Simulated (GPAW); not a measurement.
# Cost against accuracy in the optics of BP, part 2 of 2

How far do the settings move the optical read-outs of BP?

GPAW 26.7.0; DFT, PBE, plane-wave PAW (GPAW data sets), scalar-relativistic, RPA, optical limit.

So far, electronic dielectric constant ε∞, mean over x, y and z (by symmetry where fewer were run): step 3 (dielectric function, RPA) 8.82.

## (7) ALDA kernel with scissors of 0.5 eV

Level of this step: DFT, PBE, plane-wave PAW (GPAW data sets), scalar-relativistic, linear-response TDDFT with the ALDA kernel, optical limit (GPAW).

ALDA on top of RPA lets exchange and correlation respond too.

Contents of df.py:

```python
from gpaw.response.df import DielectricFunction

df = DielectricFunction('full.gpw', frequencies={'type': 'nonlinear', 'domega0': 0.03, 'omega2': 8},
                        ecut=70,
                        eta=0.12,
                        nbands=20,
                        eshift=0.5,
                        txt='df.txt')
for direction in ['x']:
    df.get_dielectric_function(xc='ALDA', direction=direction, filename=f'df_{direction}.csv')
```

On the command line:

```bash
$ OMP_NUM_THREADS=1 python df.py
```

Numbers of over 12 decimals in the logs are rounded to 6 here.

What it wrote:

```text
Using integrator: PointIntegrator
NonLinearFrequencyDescriptor(from 0.000 to 52.646 eV, 472 points)
Nonperiodic BCs:  [False False False]
Using integrator: PointIntegrator
NonLinearFrequencyDescriptor(from 0.000 to 52.646 eV, 472 points)
Nonperiodic BCs:  [False False False]

Calculating chi0 body with:
    Ground state adapter containing:
    Number of spins: 1
    Number of kpoints: 3375
    Number of irreducible kpoints: 120
    Number of completely occupied states: 4
    Number of partially occupied states: 4

    Linear response parametrization:
    q_c: [0.0, 0.0, 0.0]
[...]
Calculating chi0 optical extensions with:
    Ground state adapter containing:
    Number of spins: 1
    Number of kpoints: 3375
    Number of irreducible kpoints: 120
    Number of completely occupied states: 4
    Number of partially occupied states: 4

    Linear response parametrization:
    Number of frequency points: 472
    Planewave cutoff: 70.0
    Number of bands: 20
    Number of planewaves: 27
    Broadening (eta): 0.12
Integrating chi0 head and wings.

Symmetries of q_c:
    Direct symmetries (Uq -> q): 24
    Indirect symmetries (TUq -> q): 24
In total 48 allowed symmetries.

120 groups of equivalent kpoints. 96.444444% reduction.

Integral kind: spectral function wings
```

Elapsed: 5.4 s, on 1 thread of Arm Neoverse V2, shared host; peak memory 0.35 GiB.

Read-outs, printed or worked out from the files:

* electronic dielectric constant ε∞, mean over x, y and z (by symmetry where fewer were run): 8.609
* main peak of Im epsilon, first axis: 6.264 eV

The Im ε has structure finer than the step of the table below, so its rows give means over 0.5 eV, whole bins alone (the curve runs from 0 to 14.0 eV). Peaks (eV: height): base run 5.82: 30.4, 6.44: 30.0; ALDA kernel with scissors of 0.5 eV 6.28: 33.7, 6.87: 30.1.

The runs together. Im ε against photon energy; means over each step:

| photon energy (eV) | base run | ALDA kernel with scissors of 0.5 eV |
| --- | --- | --- |
| 0.5 | 0.0273 | 0.0225 |
| 1.0 | 0.0579 | 0.0472 |
| 1.5 | 0.0960 | 0.0766 |
| 2.0 | 0.150 | 0.115 |
| 2.5 | 0.242 | 0.172 |
| 3.0 | 0.481 | 0.270 |
| 3.5 | 2.17 | 0.526 |
| 4.0 | 4.23 | 2.31 |
| 4.5 | 6.86 | 4.56 |
| 5.0 | 10.3 | 7.57 |
| 5.5 | 20.3 | 11.8 |
| 6.0 | 23.7 | 23.9 |
| 6.5 | 23.3 | 25.5 |
| 7.0 | 11.8 | 23.2 |
| 7.5 | 7.26 | 11.4 |
| 8.0 | 7.29 | 7.21 |
| 8.5 | 7.65 | 7.45 |
| 9.0 | 5.23 | 7.41 |
| 9.5 | 3.26 | 4.91 |
| 10.0 | 2.67 | 3.09 |
| 10.5 | 2.98 | 2.63 |
| 11.0 | 2.84 | 2.95 |
| 11.5 | 2.25 | 2.68 |
| 12.0 | 1.51 | 2.11 |
| 12.5 | 1.56 | 1.45 |
| 13.0 | 1.47 | 1.52 |
| 13.5 | 1.32 | 1.42 |

ε∞ goes from 8.82 to 8.61 and the main peak goes from 5.79 to 6.26 eV, at about the same cost with the bands' step included (this step alone took 5.4 s, against 4.6 s). Kernel and scissors change together here, so their effects are mixed.

## (8) ALDA kernel with scissors of 1 eV

Edit df.py of step 7 so:

```diff
@@ -6,3 +6,3 @@
                         nbands=20,
-                        eshift=0.5,
+                        eshift=1,
                         txt='df.txt')
```

On the command line:

```bash
$ OMP_NUM_THREADS=1 python df.py
```

What it wrote:

```text
Using integrator: PointIntegrator
NonLinearFrequencyDescriptor(from 0.000 to 52.646 eV, 472 points)
Nonperiodic BCs:  [False False False]
Using integrator: PointIntegrator
NonLinearFrequencyDescriptor(from 0.000 to 52.646 eV, 472 points)
Nonperiodic BCs:  [False False False]

Calculating chi0 body with:
    Ground state adapter containing:
    Number of spins: 1
    Number of kpoints: 3375
    Number of irreducible kpoints: 120
    Number of completely occupied states: 4
    Number of partially occupied states: 4

    Linear response parametrization:
    q_c: [0.0, 0.0, 0.0]
[...]
Calculating chi0 optical extensions with:
    Ground state adapter containing:
    Number of spins: 1
    Number of kpoints: 3375
    Number of irreducible kpoints: 120
    Number of completely occupied states: 4
    Number of partially occupied states: 4

    Linear response parametrization:
    Number of frequency points: 472
    Planewave cutoff: 70.0
    Number of bands: 20
    Number of planewaves: 27
    Broadening (eta): 0.12
Integrating chi0 head and wings.

Symmetries of q_c:
    Direct symmetries (Uq -> q): 24
    Indirect symmetries (TUq -> q): 24
In total 48 allowed symmetries.

120 groups of equivalent kpoints. 96.444444% reduction.

Integral kind: spectral function wings
```

It took 5.3 s on 1 thread; peak memory 0.35 GiB.

Read-outs, printed or worked out from the files:

* electronic dielectric constant ε∞, mean over x, y and z (by symmetry where fewer were run): 8.079
* main peak of Im epsilon, first axis: 6.763 eV

The Im ε has structure finer than the step of the table below, so its rows give means over 0.5 eV, whole bins alone (the curve runs from 0 to 14.0 eV). Peaks (eV: height): base run 5.82: 30.4, 6.44: 30.0; ALDA kernel with scissors of 1 eV 6.76: 33.7, 7.38: 30.2.

The runs together. Im ε against photon energy; means over each step:

| photon energy (eV) | base run | ALDA kernel with scissors of 1 eV |
| --- | --- | --- |
| 0.5 | 0.0273 | 0.0177 |
| 1.0 | 0.0579 | 0.0367 |
| 1.5 | 0.0960 | 0.0587 |
| 2.0 | 0.150 | 0.0862 |
| 2.5 | 0.242 | 0.123 |
| 3.0 | 0.481 | 0.179 |
| 3.5 | 2.17 | 0.276 |
| 4.0 | 4.23 | 0.531 |
| 4.5 | 6.86 | 2.32 |
| 5.0 | 10.3 | 4.57 |
| 5.5 | 20.3 | 7.56 |
| 6.0 | 23.7 | 11.8 |
| 6.5 | 23.3 | 23.9 |
| 7.0 | 11.8 | 25.5 |
| 7.5 | 7.26 | 23.2 |
| 8.0 | 7.29 | 11.4 |
| 8.5 | 7.65 | 7.21 |
| 9.0 | 5.23 | 7.46 |
| 9.5 | 3.26 | 7.42 |
| 10.0 | 2.67 | 4.91 |
| 10.5 | 2.98 | 3.10 |
| 11.0 | 2.84 | 2.63 |
| 11.5 | 2.25 | 2.95 |
| 12.0 | 1.51 | 2.69 |
| 12.5 | 1.56 | 2.11 |
| 13.0 | 1.47 | 1.45 |
| 13.5 | 1.32 | 1.52 |

ε∞ goes from 8.82 to 8.08 and the main peak goes from 5.79 to 6.76 eV, at about the same cost with the bands' step included (this step alone took 5.3 s, against 4.6 s). Kernel and scissors change together here, so their effects are mixed.

## (9) Cost and result

Times include the step that made the bands; memory is that of the last step alone.

Times are for 1 thread of Arm Neoverse V2, shared host. The series side by side:

| no. | run | electronic dielectric constant ε∞, mean over x, y and z (by symmetry where fewer were run) | main peak of Im epsilon, first axis (eV) | time | memory (GiB) |
| --- | --- | --- | --- | --- | --- |
| 1 | dielectric function, RPA | 8.816 | 5.794 | 36 s | 0.21 |
| 2 | scissors of 2 eV | 6.955 | 7.789 | 36 s | 0.21 |
| 3 | scissors of 3 eV | 6.335 | 8.792 | 36 s | 0.21 |
| 4 | ALDA kernel | 9.233 | 5.763 | 37 s | 0.35 |
| 5 | ALDA kernel with scissors of 0.5 eV | 8.609 | 6.264 | 37 s | 0.35 |
| 6 | ALDA kernel with scissors of 1 eV | 8.079 | 6.763 | 37 s | 0.35 |

## (10) Results

```
electronic dielectric constant ε∞, mean over x, y and z (by symmetry where fewer were run) (RPA) : 8.82
main peak of Im epsilon, first axis                                                              : 5.79 eV
```

In words: ε∞ moves most in “scissors of 3 eV” (-28 %), “scissors of 2 eV” (-21 %) and “ALDA kernel with scissors of 1 eV” (-8 %). On the mesh the gap is 1.25 eV and the least direct gap 3.41 eV, so on this mesh the band edges lie at different points. Across the runs of step 9 the electronic dielectric constant ε∞, mean over x, y and z (by symmetry where fewer were run) runs from 6.33 (scissors of 3 eV) to 9.23 (ALDA kernel). In the base spectrum excitons and phonon-assisted transitions are missing; PBE gaps are as a rule too small, which pulls the onset down and ε∞ up. The sum runs over mesh points, so small or evenly spaced maxima can still be ripples of the mesh.

[Machine, clock and banner lines and Python warnings are left out of the logs.]

[Logs are printed without paths, hosts, clocks, repeated set-up lines and the standing remarks that a program may print on its own settings, such as how far it seeks lower states.]

[Hosts, paths, dates, database ids (printed as entryN), source tags and the programs' standing remarks are cut or masked in the printed files.]
